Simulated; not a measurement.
# SnSe2 sheet: optical absorption

A sheet has no bulk dielectric constant, so the results for SnSe2 are given per area.

Main program and level: unnamed code; DFT, PBE, plane-wave PAW, default files, scalar-relativistic, independent-particle optical response without local fields.

## 1. The starting structure

The cell holds 3 atoms: 1 Sn and 2 Se. Its edges and angles: a = 3.811 Å, b = 3.811 Å, c = 29.911 Å, α = 90.0°, β = 90.0°, γ = 120.0°. It derives from SnSe2. One layer cut from layered SnSe2. Vacuum lies along c. The height across the vacuum is the one that the program set for its solve, not the one typed.

## 2. Relaxation

Spectra hang on bond lengths, so the cell is first brought to its minimum.

This step: DFT, PBE, plane-wave PAW, default files, scalar-relativistic, relaxation.

Contents of input.yaml:

```yaml
crystal:
  lattice:
    - [3.811, 0.0, 0.0]
    - [-1.9055, 3.30042281, 0.0]
    - [0.0, 0.0, 19.055728]
  atoms:
    - { symbol: Sn, position: [0.0, 0.0, 0.5] }
    - { symbol: Se, position: [0.33333333, 0.66666667, 0.41982127] }
    - { symbol: Se, position: [0.66666667, 0.33333333, 0.58017873] }
  periodic: [true, true, false]
kpoints:
  mp_grid: { grid: [8, 8, 1] }
scf:
  occupations: { method: fermi_dirac, width: 0.05 }
hamiltonian:
  xc: pbe
  pseudopotentials: { kind: paw }
output:
  forces: true
  stress: true
relax:
  f_tol: 0.02
  max_steps: 50
  cell: {}
```

The run is started by

```console
dft run input.yaml --threads 4 --pin off --max-ram 8192MiB --backend cpu --events-out ev --progress --plain --runs-dir out
```

Numbers of over 12 decimals in the logs are rounded to 6 here.

The log of the run:

```text
Warning: crystal.periodic: the lattice vector that does not repeat stood 0.000° off the slab's normal, 19.056 Å along it as the deck builds it. The run solves the slab on a vector along the normal, 29.911 Å long, with every atom where it was (on the deck's vector they left 16.00 Å outside them, and the widest stretch free of ions among them is 1.53 Å). A fractional position that the run reports is one of the run's ce [...]
crystal.periodic: the lattice vector that does not repeat stood 0.000° off the slab's normal, 19.056 Å along it as the deck builds it. The run solves the slab on a vector along the normal, 29.911 Å long, with every atom where it was (on the deck's vector they left 16.00 Å outside them, and the widest stretch free of ions among them is 1.53 Å). A fractional position that the run reports is one of the run's cell, which [...]
Engine: dft, aarch64-unknown-linux-gnu
Pseudopotentials: kind: paw
Pseudopotential: Sn, paw, valence charge 14, recommended cutoff 420 eV (normal), Sn.paw
Pseudopotential: Se, paw, valence charge 16, recommended cutoff 420 eV (normal), Se.paw
Functional definition: PBE
  parameter kappa = 0.804
  parameter beta = 0.066725
  exchange = pbe_x(kappa = kappa, mu = beta*pi^2/3)
  correlation = pbe_c(beta = beta)
Crystal: 3 atoms, lattice volume = 376.224 Å³
Basis set: ecut = 420 eV, 7335 PW (Γ), exchange–correlation on 54×54×400 points (8 copies of the dense FFT grid, shifted against one another)
Bands: 28, of which v1, the nominal top of the filled ones, is band 23 counted from 1 (22 counted from 0)
Symmetry: 12 space group operations
Space group: P-3m1 (ITA 164), of the structure as read, at distance tolerance 7.2e-5 Å
k-points: 10 of 64
Non-local potential: Sn, projectors of the file, l = 0: 2, l = 1: 2, l = 2: 2, l = 3: 2
Non-local potential: Se, projectors of the file, l = 0: 2, l = 1: 2, l = 2: 3, l = 3: 1
PAW form: soft (Blöchl's): semilocal exchange-correlation on the pseudo side does not see the compensation charge
PAW one-centre angular grid: Sn, 590 points (default); XC on 64 Gauss nodes
PAW one-centre angular grid: Se, 590 points (default); XC on 64 Gauss nodes
Initial density: superposition of atomic densities (neutral atoms: chi_scale 0, normalization atom), corrected by the library's trained network
Initial wavefunctions: pseudopotential atomic-orbital guess
Functional: x = pbe(κ = 0.804, μ = 0.219515), c = pbe(β = 0.066725)
SCF iter   1: F=—  HF=-16963.298334 eV  |F-HF|=—  |Δ(HF+E_count)|=         —  Δρ=6.77e-4  dr2=3.03e-3  ethr=1.77e-3  ⟨swp⟩=14.5  Hψ=1923  notcnv=0
preconditioner: auto → Resta (q_TF=auto, 1.922 Å⁻¹)  ε∞=1.6  [insulator: Δε(μ)=0.965 eV  Ē_g=9.916 eV  σ=0.050 eV  W_gap=1.00  n_scr=36 (ndim 8)  ℏωp=7.7 eV  f_vac=0.776  D(μ)=0.00/eV (n_scr^D=0)  ε∞_Penn≈1.6  vacuum switching on, ρ_ref=7.1e-3 e/Å³]
SCF iter   2: F=—  HF=-16963.297082 eV  |F-HF|=—  |Δ(HF+E_count)|=   1.25e-3  Δρ=3.55e-4  dr2=4.84e-4  ethr=6.60e-6  ⟨swp⟩=4.7  Hψ=847  notcnv=0  defer=6
SCF iter   3: F=—  HF=-16963.297581 eV  |F-HF|=—  |Δ(HF+E_count)|=   4.99e-4  Δρ=1.67e-4  dr2=8.70e-5  ethr=1.05e-6  ⟨swp⟩=2.5  Hψ=385  notcnv=0  defer=6
SCF iter   4: F=—  HF=-16963.297854 eV  |F-HF|=—  |Δ(HF+E_count)|=   2.73e-4  Δρ=4.55e-5  dr2=6.54e-6  ethr=1.89e-7  ⟨swp⟩=3.0  Hψ=479  notcnv=0  defer=6
SCF iter   5: F=—  HF=-16963.297856 eV  |F-HF|=—  |Δ(HF+E_count)|=   2.36e-6  Δρ=1.10e-5  dr2=5.80e-7  ethr=1.42e-8  ⟨swp⟩=3.0  Hψ=494  notcnv=0  defer=6
SCF iter   6: F=-16963.297857 eV  HF=-16963.297856 eV  |F-HF|=2.01e-7  |Δ(HF+E_count)|=   1.24e-7  Δρ=3.43e-6  dr2=3.25e-8  ethr=2.17e-10  ⟨swp⟩=7.1  Hψ=1192  notcnv=0
SCF 1 converged in 6 iterations: F = -16963.297857 eV  dr2 = 3.25e-8
  greatest PAW one-centre occupation: 1.000 electrons in one spin orbital (limit 2), on the Se atom at site 2 (counted from 0), in its partial waves of l = 2
relax step   1: F+E_penalty+E_count = -16963.29785653 eV  Δ(F+E_penalty+E_count) = +0.000e0 eV  max|allowed force component| = 8.660e-1 eV/Å  Δτ_max = 0.0000 Å  P = +2.691 N/m  Ω = 376.224 Å³  fix = [c, alpha, beta]  reactions: c +0.000 N/m  (6 SCF iters, dr2 threshold 1.00e-7 eV, accepted)
Crystal: 3 atoms, lattice volume = 380.311 Å³
Basis set: ecut = 420 eV, 7395 PW (Γ), exchange–correlation on 54×54×400 points (8 copies of the dense FFT grid, shifted against one another)
Initial density: handed on by an earlier stage of this run
Initial wavefunctions: those handed on with the density
iter 1 solved again at ethr=1.32e-4 eV; its pass at ethr=3.10e-3 eV (dr2=6.08e-2 eV) is discarded
SCF iter   1: F=—  HF=-16963.269996 eV  |F-HF|=—  |Δ(HF+E_count)|=         —  Δρ=3.87e-3  dr2=6.09e-2  ethr=1.32e-4  ⟨swp⟩=2.5  Hψ=1766  notcnv=0
preconditioner: auto → Resta (q_TF=auto, 1.919 Å⁻¹)  ε∞=1.7  [insulator: Δε(μ)=0.444 eV  Ē_g=9.257 eV  σ=0.050 eV  W_gap=0.97  n_scr=36 (ndim 8)  ℏωp=7.6 eV  f_vac=0.762  D(μ)=0.07/eV (n_scr^D=0)  ε∞_Penn≈1.7  vacuum switching on, ρ_ref=6.2e-3 e/Å³]
SCF iter   2: F=—  HF=-16963.255674 eV  |F-HF|=—  |Δ(HF+E_count)|=   1.43e-2  Δρ=1.72e-3  dr2=1.06e-2  ethr=1.32e-4  ⟨swp⟩=2.3  Hψ=412  notcnv=0
SCF iter   3: F=—  HF=-16963.254633 eV  |F-HF|=—  |Δ(HF+E_count)|=   1.04e-3  Δρ=5.14e-4  dr2=2.80e-3  ethr=2.31e-5  ⟨swp⟩=3.3  Hψ=540  notcnv=0
SCF iter   4: F=—  HF=-16963.254232 eV  |F-HF|=—  |Δ(HF+E_count)|=   4.01e-4  Δρ=1.84e-4  dr2=1.65e-4  ethr=6.10e-6  ⟨swp⟩=2.5  Hψ=388  notcnv=0
SCF iter   5: F=—  HF=-16963.254226 eV  |F-HF|=—  |Δ(HF+E_count)|=   6.25e-6  Δρ=6.20e-5  dr2=1.72e-5  ethr=3.58e-7  ⟨swp⟩=4.0  Hψ=651  notcnv=0
SCF iter   6: F=—  HF=-16963.254227 eV  |F-HF|=—  |Δ(HF+E_count)|=   1.12e-6  Δρ=1.23e-5  dr2=4.36e-7  ethr=3.73e-8  ⟨swp⟩=3.3  Hψ=636  notcnv=0
SCF iter   7: F=-16963.254227 eV  HF=-16963.254227 eV  |F-HF|=2.60e-9  |Δ(HF+E_count)|=   7.25e-7  Δρ=2.04e-6  dr2=1.86e-8  ethr=6.52e-10  ⟨swp⟩=6.5  Hψ=1172  notcnv=0
SCF 2 converged in 7 iterations: F = -16963.254227 eV  dr2 = 1.86e-8
relax step   2: F+E_penalty+E_count = -16963.25422745 eV  Δ(F+E_penalty+E_count) = +4.363e-2 eV  max|allowed force component| = 1.006e0 eV/Å  Δτ_max = 0.1977 Å  P = -0.550 N/m  Ω = 380.311 Å³  energy of the carried Pulay correction = -2.027e-4 eV  fix = [c, alpha, beta]  (7 SCF iters, dr2 threshold 3.00e-7 eV, rejected (line search))
Crystal: 3 atoms, lattice volume = 385.847 Å³
Basis set: ecut = 420 eV, 7599 PW (Γ), exchange–correlation on 54×54×400 points (8 copies of the dense FFT grid, shifted against one another)
iter 1 solved again at ethr=4.56e-5 eV; its pass at ethr=3.10e-3 eV (dr2=2.10e-2 eV) is discarded
SCF iter   1: F=—  HF=-16963.389276 eV  |F-HF|=—  |Δ(HF+E_count)|=         —  Δρ=2.28e-3  dr2=2.30e-2  ethr=4.56e-5  ⟨swp⟩=2.6  Hψ=1801  notcnv=0
preconditioner: auto → Resta (q_TF=auto, 1.914 Å⁻¹)  ε∞=1.6  [insulator: Δε(μ)=0.727 eV  Ē_g=9.545 eV  σ=0.050 eV  W_gap=1.00  n_scr=36 (ndim 8)  ℏωp=7.6 eV  f_vac=0.771  D(μ)=0.00/eV (n_scr^D=0)  ε∞_Penn≈1.6  vacuum switching on, ρ_ref=6.6e-3 e/Å³]
SCF iter   2: F=—  HF=-16963.383294 eV  |F-HF|=—  |Δ(HF+E_count)|=   5.98e-3  Δρ=1.01e-3  dr2=4.19e-3  ethr=4.56e-5  ⟨swp⟩=2.3  Hψ=377  notcnv=0
SCF iter   3: F=—  HF=-16963.382669 eV  |F-HF|=—  |Δ(HF+E_count)|=   6.24e-4  Δρ=2.89e-4  dr2=9.01e-4  ethr=9.11e-6  ⟨swp⟩=3.0  Hψ=484  notcnv=0
SCF iter   4: F=—  HF=-16963.382527 eV  |F-HF|=—  |Δ(HF+E_count)|=   1.42e-4  Δρ=1.15e-4  dr2=4.37e-5  ethr=1.96e-6  ⟨swp⟩=2.5  Hψ=356  notcnv=0
SCF iter   5: F=—  HF=-16963.382539 eV  |F-HF|=—  |Δ(HF+E_count)|=   1.16e-5  Δρ=2.66e-5  dr2=3.35e-6  ethr=9.49e-8  ⟨swp⟩=3.4  Hψ=468  notcnv=0
SCF iter   6: F=—  HF=-16963.382522 eV  |F-HF|=—  |Δ(HF+E_count)|=   1.62e-5  Δρ=4.68e-6  dr2=8.49e-8  ethr=7.28e-9  ⟨swp⟩=3.0  Hψ=563  notcnv=0
SCF iter   7: F=—  HF=-16963.382523 eV  |F-HF|=—  |Δ(HF+E_count)|=   1.21e-7  Δρ=1.83e-6  dr2=1.09e-8  ethr=1.85e-10  ⟨swp⟩=3.0  Hψ=598  notcnv=0
SCF iter   8: F=—  HF=-16963.382523 eV  |F-HF|=—  |Δ(HF+E_count)|=   4.32e-9  Δρ=5.36e-7  dr2=1.07e-9  ethr=2.36e-11  ⟨swp⟩=3.0  Hψ=567  notcnv=0
SCF iter   9: F=—  HF=-16963.382523 eV  |F-HF|=—  |Δ(HF+E_count)|=  8.73e-10  Δρ=7.35e-8  dr2=1.78e-11  ethr=1.00e-12  ⟨swp⟩=8.0  Hψ=1905  notcnv=0
SCF iter  10: F=-16963.382523 eV  HF=-16963.382523 eV  |F-HF|=7.28e-12  |Δ(HF+E_count)|=  5.46e-11  Δρ=1.58e-8  dr2=7.14e-13  ethr=1.00e-12  ⟨swp⟩=7.0  Hψ=1360  notcnv=0
SCF 3 converged in 10 iterations: F = -16963.382523 eV  dr2 = 7.14e-13
relax step   3: F+E_penalty+E_count = -16963.38252259 eV  Δ(F+E_penalty+E_count) = -8.467e-2 eV  max|allowed force component| = 9.317e-2 eV/Å  Δτ_max = 0.0803 Å  P = +0.044 N/m  Ω = 385.847 Å³  energy of the carried Pulay correction = -4.737e-4 eV  fix = [c, alpha, beta]  reactions: c +0.000 N/m  (10 SCF iters, accepted)
[...]
relax step   4: F+E_penalty+E_count = -16963.38372161 eV  Δ(F+E_penalty+E_count) = -1.199e-3 eV  max|allowed force component| = 1.259e-2 eV/Å  Δτ_max = 0.0108 Å  P = +0.046 N/m  Ω = 387.075 Å³  energy of the carried Pulay correction = -5.333e-4 eV  fix = [c, alpha, beta]  reactions: c +0.000 N/m  (5 SCF iters, dr2 threshold 3.00e-7 eV, accepted)
Initial wavefunctions: pseudopotential atomic-orbital guess (no wavefunctions were taken with the density)
iter 1 solved again at ethr=1.05e-6 eV; its pass at ethr=3.10e-3 eV (dr2=4.84e-4 eV) is discarded
SCF iter   1: F=—  HF=-16963.373645 eV  |F-HF|=—  |Δ(HF+E_count)|=         —  Δρ=2.27e-4  dr2=5.19e-6  ethr=1.05e-6  ⟨swp⟩=4.7  Hψ=2655  notcnv=0
preconditioner: auto → Resta (q_TF=auto, 1.913 Å⁻¹)  ε∞=1.6  [insulator: Δε(μ)=0.780 eV  Ē_g=9.555 eV  σ=0.050 eV  W_gap=1.00  n_scr=36 (ndim 8)  ℏωp=7.5 eV  f_vac=0.771  D(μ)=0.00/eV (n_scr^D=0)  ε∞_Penn≈1.6  vacuum switching on, ρ_ref=6.6e-3 e/Å³]
SCF iter   2: F=—  HF=-16963.380428 eV  |F-HF|=—  |Δ(HF+E_count)|=   6.78e-3  Δρ=1.14e-4  dr2=1.17e-6  ethr=1.13e-8  ⟨swp⟩=4.6  Hψ=699  notcnv=0
SCF iter   3: F=—  HF=-16963.383864 eV  |F-HF|=—  |Δ(HF+E_count)|=   3.44e-3  Δρ=2.25e-5  dr2=2.30e-7  ethr=2.54e-9  ⟨swp⟩=3.6  Hψ=446  notcnv=0
SCF iter   4: F=—  HF=-16963.384167 eV  |F-HF|=—  |Δ(HF+E_count)|=   3.04e-4  Δρ=4.90e-6  dr2=3.83e-8  ethr=5.00e-10  ⟨swp⟩=3.5  Hψ=465  notcnv=0
SCF iter   5: F=—  HF=-16963.384196 eV  |F-HF|=—  |Δ(HF+E_count)|=   2.91e-5  Δρ=1.13e-6  dr2=1.05e-9  ethr=8.32e-11  ⟨swp⟩=3.7  Hψ=587  notcnv=0
SCF iter   6: F=—  HF=-16963.384200 eV  |F-HF|=—  |Δ(HF+E_count)|=   3.42e-6  Δρ=3.20e-7  dr2=1.29e-10  ethr=2.28e-12  ⟨swp⟩=3.2  Hψ=574  notcnv=0
SCF iter   7: F=-16963.384200 eV  HF=-16963.384200 eV  |F-HF|=3.24e-8  |Δ(HF+E_count)|=   5.55e-7  Δρ=4.91e-8  dr2=6.19e-12  ethr=1.00e-12  ⟨swp⟩=9.8  Hψ=1557  notcnv=0
SCF 5 converged in 7 iterations: F = -16963.384200 eV  dr2 = 6.19e-12
relax step   5: F+E_penalty+E_count = -16963.38420045 eV  Δ(F+E_penalty+E_count) = -4.788e-4 eV  max|allowed force component| = 1.297e-2 eV/Å  Δτ_max = 0.0000 Å  P = +0.042 N/m  Ω = 387.075 Å³  fix = [c, alpha, beta]  reactions: c +0.000 N/m  stress off target by 4.25e-2 N/m on what of the cell is left free  SCF on the basis re-selected at this cell (its energy is not comparable with the rows above)  (7 SCF iters)
basis re-selected at this cell: Δ(F+E_penalty+E_count) = -4.788e-4 eV, ΔP = -0.003 N/m vs the last step (what re-selecting the basis moved, of the pressure what is left beyond the Pulay correction that the steps carried, after the strain that the cell walked since its last selection, with what the two solves' SCF thresholds leave and, on support functions, any second-order correction that the steps lacked; it is no m [...]
SCF converged after 7 iterations
Free energy (F): -16963.384200 eV
Harris-Foulkes:  -16963.384200 eV  (|F-HF|=3.24e-8)
Internal energy: -16963.384146 eV  (E = F + TS)
E sigma→0 (E₀):  -16963.384173 eV
Entropy (-TS):   -0.000054 eV (-0.018 meV/atom)
Fermi energy:    -5.623784 eV
--- Per-component energies (eV) ---
  E_band       = -1499.417229
  E_kinetic    = 422.958492
  E_local      = -92348.346735  (includes V_loc(G=0)·N_el)
  E_nonlocal   = -1222.397796
  E_hartree    = 45931.661250
  E_xc         = -588.779714
  E_vxc        = -289.869714  (∫ρ·V_xc dr)
  E_paw        = -7963.819086  (= ΣΔE_a)
  E_vpaw       = 74.917405  (= ΣTr[D̂ρ^β])
  E_aug_tail   = -0.001202  (compensation charges beyond the density's cutoff)
  E_ewald      = 38805.340645
  E_smearing   = -0.000054  (= −TS)
  E_closure    = -0.000000  (closes the sum)
  Σ components = -16963.384200   (vs F -16963.384200, Δ=0.00e0)
--- Forces (eV/Å), atoms counted from 1 ---
  atom   1  Sn     0.00000000     0.00000000     0.00000000
  atom   2  Se     0.00000000    -0.00000000     0.01297246
  atom   3  Se     0.00000000     0.00000000    -0.01297246
  max |Σ_I F_I| component: 1.73e-18 eV/Å
--- 2D stress c σ (N/m, compression-positive) ---
        0.042481      -0.000000      -0.000000
       -0.000000       0.042481      -0.000000
       -0.000000      -0.000000       0.000000
  P = ½ c Tr σ = 0.0425 N/m
--- Relaxed structure (4 steps of the walk, 3 accepted, 1 SCFs on fresh bases) ---
  F+E_penalty+E_count = -16963.38420045 eV   max|allowed force component| = 1.297e-2 eV/Å   (the final SCF, on the basis selected at the relaxed cell)
  cell:  # Å, volume = 387.0753 Å³
    - [3.865571, 0.0, 0]
    - [-1.932785, 3.347682, 0]
    - [0, 0, 29.911456]
  atoms:
    - { symbol: Sn, position: [0, 0, 0.318536] }
    - { symbol: Se, position: [0.333333, 0.666667, 0.265135] }
    - { symbol: Se, position: [0.666667, 0.333333, 0.371937] }
```

Wall time 7.5 s (4 threads of Arm Neoverse V2, shared host); peak memory 0.65 GiB; 27 s of CPU time.

With the open boundary the program solves in a cell lengthened to 29.9 Å along the normal; volumes below are of that cell.

Step by step:

| step | energy less that of the first step (eV) | largest force component (eV/Å) | volume (Å³) |
| --- | --- | --- | --- |
| 1 | 0.0000 | 0.8660 | 376.22 |
| 2 | 0.0436 | 1.0063 | 380.31 |
| 3 | -0.0847 | 0.0932 | 385.85 |
| 4 | -0.0859 | 0.0126 | 387.08 |
| 5* | -0.0863 | 0.0130 | 387.08 |

Relaxation steps marked * repeat the geometry before them on a plane-wave basis chosen anew for their cell, so energy and pressure can jump there. Relaxation step 2 was tried and not accepted.

The run keeps the 12 symmetry operations that it works with, so distortions that break them were not tested.

| cell as run | before | after | change |
| --- | --- | --- | --- |
| a (Å) | 3.811 | 3.866 | +1.4 % |
| b (Å) | 3.811 | 3.866 | +1.4 % |

The atoms that moved most (Å, along periodic axes as changes of fractional coordinates times the final cell, across vacuum about the mean position):

| atom | dx | dy | dz | length |
| --- | --- | --- | --- | --- |
| Se2 | 0.000 | 0.000 | -0.069 | 0.069 |
| Se3 | 0.000 | 0.000 | 0.069 | 0.069 |

Final coordinates:

```xyz
3
Lattice="3.8656 0.0000 0.0000 -1.9328 3.3477 0.0000 0.0000 0.0000 29.9115" Properties=species:S:1:pos:R:3
Sn    0.0000    0.0000    9.5279
Se    0.0000    2.2318    7.9306
Se    1.9328    1.1159   11.1252
```

The relaxation ends with a largest force component of 0.013 eV/Å.

(Part 1 of 2 ends here.)

[Logs are printed without paths, hosts, clocks, repeated set-up lines and the standing remarks that a program may print on its own settings, such as how far it seeks lower states.]

[Hosts, paths, dates, database ids (printed as entryN), source tags and the programs' standing remarks are cut or masked in the printed files.]
